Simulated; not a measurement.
# BP (F-43m): P_B, q = +2

How does the lattice of BP (F-43m) respond to P_B at charge +2, and which states lie at the filling edge? The model is a cell of 54 host atoms with 1 B taken out and 1 P put in.

Main program and level: unnamed code; plane-wave PAW DFT, r2SCAN; relaxation and single points of a defect supercell at fixed charge in a uniform background.

## Step 1: The structure

The cell holds 54 atoms: 26 B and 28 P. Its edges and angles: a = 9.623 Å, b = 9.623 Å, c = 9.623 Å, α = 60.0°, β = 60.0°, γ = 60.0°. It derives from BP (space group F-43m). Nearest the centre at fractional (0.667, 0.333, 0.667): P47 at 0.00 Å, P22 at 1.96 Å, P40 at 1.96 Å, P24 at 1.96 Å, P28 at 1.96 Å, B41 at 3.21 Å, B35 at 3.21 Å, B29 at 3.21 Å. The cell carries charge +2.

Structure file:

```xyz
54
Lattice="0.0000 6.8046 6.8046 6.8046 0.0000 6.8046 6.8046 6.8046 0.0000" Properties=species:S:1:pos:R:3 pbc="T T T"
B     0.0000    0.0000    0.0000
P     3.4023    3.4023    3.4023
B     2.2682    2.2682    0.0000
P     5.6705    5.6705    3.4023
B     4.5364    4.5364    0.0000
P     7.9386    7.9386    3.4023
B     2.2682    0.0000    2.2682
P     5.6705    3.4023    5.6705
B     4.5364    2.2682    2.2682
P     7.9386    5.6705    5.6705
B     6.8046    4.5364    2.2682
P    10.2068    7.9386    5.6705
B     4.5364    0.0000    4.5364
P     7.9386    3.4023    7.9386
B     6.8046    2.2682    4.5364
P    10.2068    5.6705    7.9386
B     9.0727    4.5364    4.5364
P    12.4750    7.9386    7.9386
B     0.0000    2.2682    2.2682
P     3.4023    5.6705    5.6705
B     2.2682    4.5364    2.2682
P     5.6705    7.9386    5.6705
B     4.5364    6.8046    2.2682
P     7.9386   10.2068    5.6705
B     2.2682    2.2682    4.5364
P     5.6705    5.6705    7.9386
B     4.5364    4.5364    4.5364
P     7.9386    7.9386    7.9386
B     6.8046    6.8046    4.5364
P    10.2068   10.2068    7.9386
B     4.5364    2.2682    6.8046
P     7.9386    5.6705   10.2068
B     6.8046    4.5364    6.8046
P    10.2068    7.9386   10.2068
B     9.0727    6.8046    6.8046
P    12.4750   10.2068   10.2068
B     0.0000    4.5364    4.5364
P     3.4023    7.9386    7.9386
B     2.2682    6.8046    4.5364
P     5.6705   10.2068    7.9386
B     4.5364    9.0727    4.5364
P     7.9386   12.4750    7.9386
B     2.2682    4.5364    6.8046
P     5.6705    7.9386   10.2068
B     4.5364    6.8046    6.8046
P     7.9386   10.2068   10.2068
P     6.8046    9.0727    6.8046
P    10.2068   12.4750   10.2068
B     4.5364    4.5364    9.0727
P     7.9386    7.9386   12.4750
B     6.8046    6.8046    9.0727
P    10.2068   10.2068   12.4750
B     9.0727    9.0727    9.0727
P    12.4750   12.4750   12.4750
```

The host's dielectric constants go in as inputs: 9.31 for the electrons alone, 9.42 with the ions, computed on the host (DFPT, PBEsol, on the r2SCAN cell), and a cell off the functional's own equilibrium shifts the ionic part.

The cell's shortest repeat is 9.6 Å.

## Step 2: Relaxation, r2SCAN

Each atom starts 0.05 Å or so off its site in a random direction: a symmetric start keeps its symmetry, and would miss off-centre moves and Jahn–Teller distortions. Forces are taken on a 2×2×2 shifted mesh. The cell holds 2 electrons fewer than the neutral one, with a uniform background that keeps it neutral on the whole.

File qp2.relax/input.yaml:

```yaml
crystal:
  lattice:
    - [0.0, 2.26818541, 2.26818541]
    - [2.26818541, 0.0, 2.26818541]
    - [2.26818541, 2.26818541, 0.0]
  atoms:
    - { symbol: B, position: [0.0, 0.0, 0.0] }
    - { symbol: P, position: [0.75, 0.75, 0.75] }
  supercell: [3, 3, 3]
  defects: [{ substitution: { at: 46, symbol: P } }]
total_charge: 2
basis:
  ecutwfc: 500
  xc_grid: 2
hamiltonian:
  xc: r2scan
  pseudopotentials: { kind: paw, paw: { folder: soft_1 } }
kpoints:
  mp_grid: { grid: [2, 2, 2], shift: [0.5, 0.5, 0.5] }
scf:
  occupations: { method: fixed }
  max_iter: 100
output:
  forces: true
  charged_corrections: { epsilon: 9.31, static_epsilon: 9.42 }
relax:
  f_tol: 0.02
  max_steps: 80
  random_displacement: { amplitude: 0.05, seed: 5104 }
checkpoint:
  write: "../qp2.relax.run"
  compress: false
  write_wavefunctions: true
  write_every: 100000
```

On the command line:

```bash
dft run input.yaml --threads 4 --pin off --max-ram 7536MiB --backend cpu --events-out ev --progress --plain --runs-dir out
```

Numbers of over 12 decimals in the logs are rounded to 6 here.

Output:

```text
[... repeated set-up lines and file paths are left out, and long positions are rounded to six places ...]
Engine: dft, aarch64-unknown-linux-gnu
Pseudopotentials: kind: paw
Pseudopotential: B, paw, valence charge 3, recommended cutoff 500 eV (meta_gga), soft_1/B.paw
Pseudopotential: P, paw, valence charge 5, recommended cutoff 500 eV (meta_gga), soft_1/P.paw
Functional definition: r2SCAN
  parameter k0 = 0.174
  parameter k1 = 0.065
  parameter a1 = 4.9479
  exchange = r2scan_x(k0 = k0, k1 = k1, a1 = a1)
  correlation = r2scan_c
Crystal: 54 atoms, lattice volume = 630.129 Å³
Basis set: ecut = 500 eV, 16049 PW (Γ), exchange–correlation on 144×144×144 points (8 copies of the dense FFT grid, shifted against one another)
Bands: 162, of which v1, the nominal top of the filled ones, is band 108 counted from 1 (107 counted from 0)
Symmetry: 1 space group operations
k-points: 4 of 8 (time reversal used)
Non-local potential: B, projectors of the file, l = 0: 2, l = 1: 2, l = 2: 1
Non-local potential: P, projectors of the file, l = 0: 2, l = 1: 2, l = 2: 1
PAW form: soft (Blöchl's): semilocal exchange-correlation on the pseudo side does not see the compensation charge
PAW frozen core: B, regenerated for the run's functional (the file was generated under x = pbe(κ = 0.804, μ = 0.219515), c = pbe(β = 0.066725))
PAW frozen core: P, regenerated for the run's functional (the file was generated under x = pbe(κ = 0.804, μ = 0.219515), c = pbe(β = 0.066725))
PAW one-centre angular grid: B, 302 points (default); XC on 223 of its mesh's 2233 points in the sphere
PAW one-centre angular grid: P, 302 points (default); XC on 160 Gauss nodes
Initial density: superposition of atomic densities (chi_scale 0.1, normalization cell, long waves kept (reshape's long-wave potential 0.03 eV rms))
Initial wavefunctions: pseudopotential atomic-orbital guess
Functional: x = r2scan, c = r2scan; τ floored in thin density (d = 2e-4 eV/Å³)
SCF iter   1: F=—  HF=-25379.129698 eV  |F-HF|=—  |Δ(HF+E_count)|=         —  Δρ=8.77e-2  dr2=5.67e1  dr2_τ=5.58e0  ethr=3.10e-3  ⟨swp⟩=7.5  Hψ=2533  notcnv=0  defer=203
preconditioner: auto → Resta (q_TF=auto, 2.282 Å⁻¹)  ε∞=4.5  [insulator: Δε(μ)=2.117 eV  Ē_g=11.703 eV  n_scr=136 (ndim 8)  ℏωp=21.7 eV  f_vac=0.000  ε∞_Penn≈4.5]
SCF iter   2: F=—  HF=-25368.294770 eV  |F-HF|=—  |Δ(HF+E_count)|=    1.08e1  Δρ=4.38e-2  dr2=1.20e1  dr2_τ=2.68e-1  ethr=3.10e-3  ⟨swp⟩=4.8  Hψ=1163  notcnv=0  defer=205
SCF iter   3: F=—  HF=-25367.138818 eV  |F-HF|=—  |Δ(HF+E_count)|=    1.16e0  Δρ=8.92e-3  dr2=5.36e-1  dr2_τ=1.60e-2  ethr=3.10e-3  ⟨swp⟩=3.2  Hψ=790  notcnv=0  defer=206
SCF iter   4: F=—  HF=-25367.178819 eV  |F-HF|=—  |Δ(HF+E_count)|=   4.00e-2  Δρ=1.46e-3  dr2=8.91e-3  dr2_τ=6.46e-4  ethr=2.48e-4  ⟨swp⟩=2.0  Hψ=984  notcnv=0  defer=206
SCF iter   5: F=—  HF=-25367.184013 eV  |F-HF|=—  |Δ(HF+E_count)|=   5.19e-3  Δρ=2.60e-4  dr2=6.18e-4  dr2_τ=3.65e-5  ethr=4.12e-6  ⟨swp⟩=3.0  Hψ=946  notcnv=0  defer=208
SCF iter   6: F=—  HF=-25367.184060 eV  |F-HF|=—  |Δ(HF+E_count)|=   4.67e-5  Δρ=5.48e-5  dr2=1.39e-5  dr2_τ=1.17e-6  ethr=2.86e-7  ⟨swp⟩=2.0  Hψ=774  notcnv=0  defer=208
SCF iter   7: F=-25367.184064 eV  HF=-25367.184065 eV  |F-HF|=5.84e-7  |Δ(HF+E_count)|=   4.91e-6  Δρ=1.25e-5  dr2=1.19e-6  dr2_τ=8.63e-8  ethr=4.63e-9  ⟨swp⟩=6.0  Hψ=2286  notcnv=0
SCF 1 converged in 7 iterations: F = -25367.184064 eV  dr2 = 1.19e-6
  greatest PAW one-centre occupation: 0.785 electrons in one spin orbital (limit 2), on the P atom at site 46 (counted from 0), in its partial waves of l = 0
relax step   1: F+E_penalty+E_count = -25367.18406423 eV  Δ(F+E_penalty+E_count) = +0.000e0 eV  max|allowed force component| = 4.616e0 eV/Å  Δτ_max = 0.0000 Å  (7 SCF iters, dr2 threshold 1.00e-5 eV, accepted)
[... the SCF cycles and remarks between the steps are left out from here to the last step ...]
relax step   2: F+E_penalty+E_count = -25370.39900993 eV  Δ(F+E_penalty+E_count) = -3.215e0 eV  max|allowed force component| = 8.889e-1 eV/Å  Δτ_max = 0.1973 Å  (5 SCF iters, dr2 threshold 1.00e-4 eV, accepted)
relax step   3: F+E_penalty+E_count = -25370.73225168 eV  Δ(F+E_penalty+E_count) = -3.332e-1 eV  max|allowed force component| = 2.870e-2 eV/Å  Δτ_max = 0.0451 Å  (5 SCF iters, dr2 threshold 4.94e-5 eV, accepted)
relax step   4: F+E_penalty+E_count = -25370.73225190 eV  Δ(F+E_penalty+E_count) = -2.191e-7 eV  max|allowed force component| = 2.877e-2 eV/Å  Δτ_max = 0.0000 Å  (3 SCF iters, accepted)
SCF iter   1: F=—  HF=-25370.732659 eV  |F-HF|=—  |Δ(HF+E_count)|=         —  Δρ=2.08e-4  dr2=2.08e-4  dr2_τ=1.01e-4  ethr=2.15e-6  ⟨swp⟩=5.0  Hψ=1297  notcnv=0  defer=208
SCF iter   2: F=—  HF=-25370.732714 eV  |F-HF|=—  |Δ(HF+E_count)|=   5.49e-5  Δρ=1.19e-4  dr2=5.82e-5  dr2_τ=4.84e-7  ethr=9.65e-8  ⟨swp⟩=2.0  Hψ=867  notcnv=0  defer=207
SCF iter   3: F=—  HF=-25370.732507 eV  |F-HF|=—  |Δ(HF+E_count)|=   2.08e-4  Δρ=1.32e-5  dr2=7.37e-7  dr2_τ=4.56e-8  ethr=2.69e-8  ⟨swp⟩=2.5  Hψ=801  notcnv=0  defer=207
SCF iter   4: F=-25370.732507 eV  HF=-25370.732507 eV  |F-HF|=1.89e-8  |Δ(HF+E_count)|=   2.83e-7  Δρ=3.11e-6  dr2=4.79e-8  dr2_τ=1.52e-9  ethr=4.63e-11  ⟨swp⟩=5.0  Hψ=2278  notcnv=0
SCF 5 converged in 4 iterations: F = -25370.732507 eV  dr2 = 4.79e-8
relax step   5: F+E_penalty+E_count = -25370.73250708 eV  Δ(F+E_penalty+E_count) = -2.552e-4 eV  max|allowed force component| = 1.077e-2 eV/Å  Δτ_max = 0.0032 Å  (4 SCF iters, accepted)
NSCF: frozen V_eff on 4 k-points
the band table was solved once a step of the walk had ended and its energy, with any forces and stress, was formed, with the checks that follow a solve (4023 applications of the Hamiltonian). They found nothing against the state; [...]
iter 1 solved again at ethr=2.22e-11 eV; its pass at ethr=3.10e-3 eV (dr2=4.79e-8 eV) is discarded
SCF iter   1: F=—  HF=-25370.732507 eV  |F-HF|=—  |Δ(HF+E_count)|=         —  Δρ=3.11e-6  dr2=4.79e-8  dr2_τ=1.52e-9  ethr=2.22e-11  ⟨swp⟩=1.0  Hψ=1812  notcnv=0
SCF iter   2: F=-25370.732507 eV  HF=-25370.732507 eV  |F-HF|=9.84e-9  |Δ(HF+E_count)|=   1.44e-8  Δρ=1.92e-6  dr2=1.80e-8  dr2_τ=2.79e-10  ethr=2.22e-11  ⟨swp⟩=3.0  Hψ=1420  notcnv=0
SCF 6 converged in 2 iterations: F = -25370.732507 eV  dr2 = 1.80e-8
NSCF: frozen V_eff on 4 k-points
the band table was solved once a step of the walk had ended and its energy, with any forces and stress, was formed, with the checks that follow a solve (2474 applications of the Hamiltonian). They found nothing against the state; [...]
SCF converged after 2 iterations
Free energy (F): -25370.732507 eV
Harris-Foulkes:  -25370.732507 eV  (|F-HF|=9.84e-9)
Internal energy: -25370.732507 eV  (E = F + TS)
E sigma→0 (E₀):  -25370.732507 eV
Fermi energy:    9.139084 eV
--- Per-component energies (eV) ---
  E_band       = 530.722835
  E_kinetic    = 3260.819821
  E_local      = -1629.789482  (includes V_loc(G=0)·N_el)
  E_nonlocal   = 1068.125779
  E_hartree    = 461.949498
  E_xc         = -2761.848649
  E_vxc        = -2945.515318  (∫ρ·V_xc dr)
  E_paw        = -17917.252761  (= ΣΔE_a)
  E_vpaw       = -280.101477  (= ΣTr[D̂ρ^β])
  E_aug_tail   = 0.000007  (compensation charges beyond the density's cutoff)
  E_vtau       = 133.284423  (kinetic-family band-sum trace: ∫τ·v_τ [+ j·A + Jᵃ·Aᵃ] dr)
  E_ewald      = -7849.713640
  E_core_change = -3.023081  (= ΣΔE_core)
  E_smearing   = -0.000000  (= −TS)
  E_closure    = 0.000000  (closes the sum)
  E_deformation_potential = 32.834041  (in the stress; not in F)
  Σ components = -25370.732507   (vs F -25370.732507, Δ=0.00e0)
--- Forces (eV/Å), atoms counted from 1 ---
  atom   1  B     -0.00311442    -0.00128646    -0.00165185
  atom   2  P      0.00349439     0.00253141     0.00276473
  [... 19 atoms left out ...]
  atom  22  P      0.00199617     0.00414952     0.00733759
  [... 1 atom left out ...]
  atom  24  P      0.01079127     0.01024654    -0.00812825
  atom  25  B     -0.00608842    -0.00290450     0.00403896
  [... 2 atoms left out ...]
  atom  28  P      0.00312853    -0.00143379     0.00714774
  atom  29  B     -0.00219299     0.00000445    -0.00115400
  [... 5 atoms left out ...]
  atom  35  B     -0.00482345    -0.00000492    -0.00421513
  [... 4 atoms left out ...]
  atom  40  P     -0.00150930     0.00015236     0.00418922
  atom  41  B     -0.00259505    -0.00167361    -0.00322758
  [... 3 atoms left out ...]
  atom  45  B     -0.00572790    -0.00489211    -0.00463133
  [... 1 atom left out ...]
  atom  47  P      0.00937963     0.00072980    -0.00649536
  [... 7 atoms left out ...]
  max |Σ_I F_I| component: 1.35e-3 eV/Å
--- Charged-cell corrections in eV (Makov–Payne, q = +2.000 e, ε = 9.420) ---
  F (periodic)     = -25370.732507  (uncorrected; the corrections below are reported, never added to it)
  E_corr1          = +1.029977  (monopole, q²α_M/2εL)
  F Makov-Payne    = -25369.702530  (F + E_corr1; no measured alignment; for a localised charge, not one spread in a band: unchecked)
  no potential alignment in this run, which stands beside a crystal: run the host's input off dft write-host-input, and read the two finished runs by dft place-levels (neither reads a slab, a wire or a sheet, whose cell leaves a vacuum)
--- Band table (eV) ---
  k-point 0: bands = ["-7.2542", "-6.1539", "-5.5520", "-5.2402", [... 154 left out ...] "15.3801", "15.7059", "15.8128", "15.8130"]
  k-point 1: bands = ["-7.1171", "-6.2535", "-5.9079", "-5.4975", [... 154 left out ...] "15.6647", "15.7641", "15.8425", "15.8868"]
  [... further k-points left out ...]
--- Relaxed structure (5 steps of the walk, 5 accepted, 0 SCFs on fresh bases) ---
  F+E_penalty+E_count = -25370.73250708 eV   max|allowed force component| = 1.077e-2 eV/Å
  atoms:
    - { symbol: B, position: [0.000595, -0.000528, 0.000252] }
    - { symbol: P, position: [0.250650, 0.249267, 0.250279] }
    [... 19 atoms left out ...]
    - { symbol: P, position: [0.575310, 0.241685, 0.575001] }
    [... 1 atom left out ...]
    - { symbol: P, position: [0.575717, 0.242071, 0.939928] }
    - { symbol: B, position: [0.329010, 0.334716, 0.001284] }
    [... 2 atoms left out ...]
    - { symbol: P, position: [0.575669, 0.606773, 0.575314] }
    - { symbol: B, position: [0.328742, 0.334766, 0.668094] }
    [... 5 atoms left out ...]
    - { symbol: B, position: [0.329013, 0.667956, 0.668047] }
    [... 4 atoms left out ...]
    - { symbol: P, position: [0.940493, 0.241999, 0.575310] }
    - { symbol: B, position: [0.668421, -0.004873, 0.668063] }
    [... 3 atoms left out ...]
    - { symbol: B, position: [0.668439, 0.334795, 0.328444] }
    [... 1 atom left out ...]
    - { symbol: P, position: [0.666734, 0.332985, 0.666139] }
    [... 7 atoms left out ...]
```

Elapsed: 3.6 min, on 4 threads of Arm Neoverse N1, shared host; peak memory 3 GiB; 14 min of CPU time.

Relaxation path:

```csv
step,energy less that of the first step (eV),largest force component (eV/Å)
1,0.0000,4.6159
2,-3.2149,0.8889
3,-3.5482,0.0287
4,-3.5482,0.0288
5,-3.5484,0.0108
```

The atoms that moved most (Å, from the sites as typed, ahead of the random displacement, the mean shift of all atoms taken out):

```csv
atom,dx,dy,dz,length
P22,-0.111,-0.111,-0.111,0.192
P40,-0.107,0.108,0.108,0.186
P28,0.107,-0.106,0.107,0.185
P24,0.107,0.107,-0.106,0.184
B29,0.022,-0.021,-0.021,0.037
B11,0.023,0.021,0.021,0.037
B53,0.021,0.023,0.021,0.037
B43,0.021,0.020,0.023,0.037
```

The largest force component ends at 0.0108 eV/Å, within the tolerance of 0.02 eV/Å. The energy fell by 3.55 eV, counted from the randomly displaced start.

Neighbours of P47 at the end:

```csv
atom,distance (Å)
P40,2.151
P28,2.151
P24,2.151
P22,2.152
B45,3.233
B41,3.234
B29,3.235
B9,3.235
B51,3.236
B5,3.236
B35,3.237
B37,3.237
B25,3.238
B11,3.240
B53,3.241
B43,3.241
```

[end of part 1 of 2]

[Logs are printed without paths, hosts, clocks, repeated set-up lines and the standing remarks that a program may print on its own settings, such as how far it seeks lower states.]

[Hosts, paths, dates, database ids (printed as entryN), source tags and the programs' standing remarks are cut or masked in the printed files.]

[A defect's name tells the site on which it was built; relaxed atoms can leave that site.]

[For some hosts the program warned that the k-mesh of the response run may be too coarse for force constants and the static dielectric constant; such warnings are not shown here.]
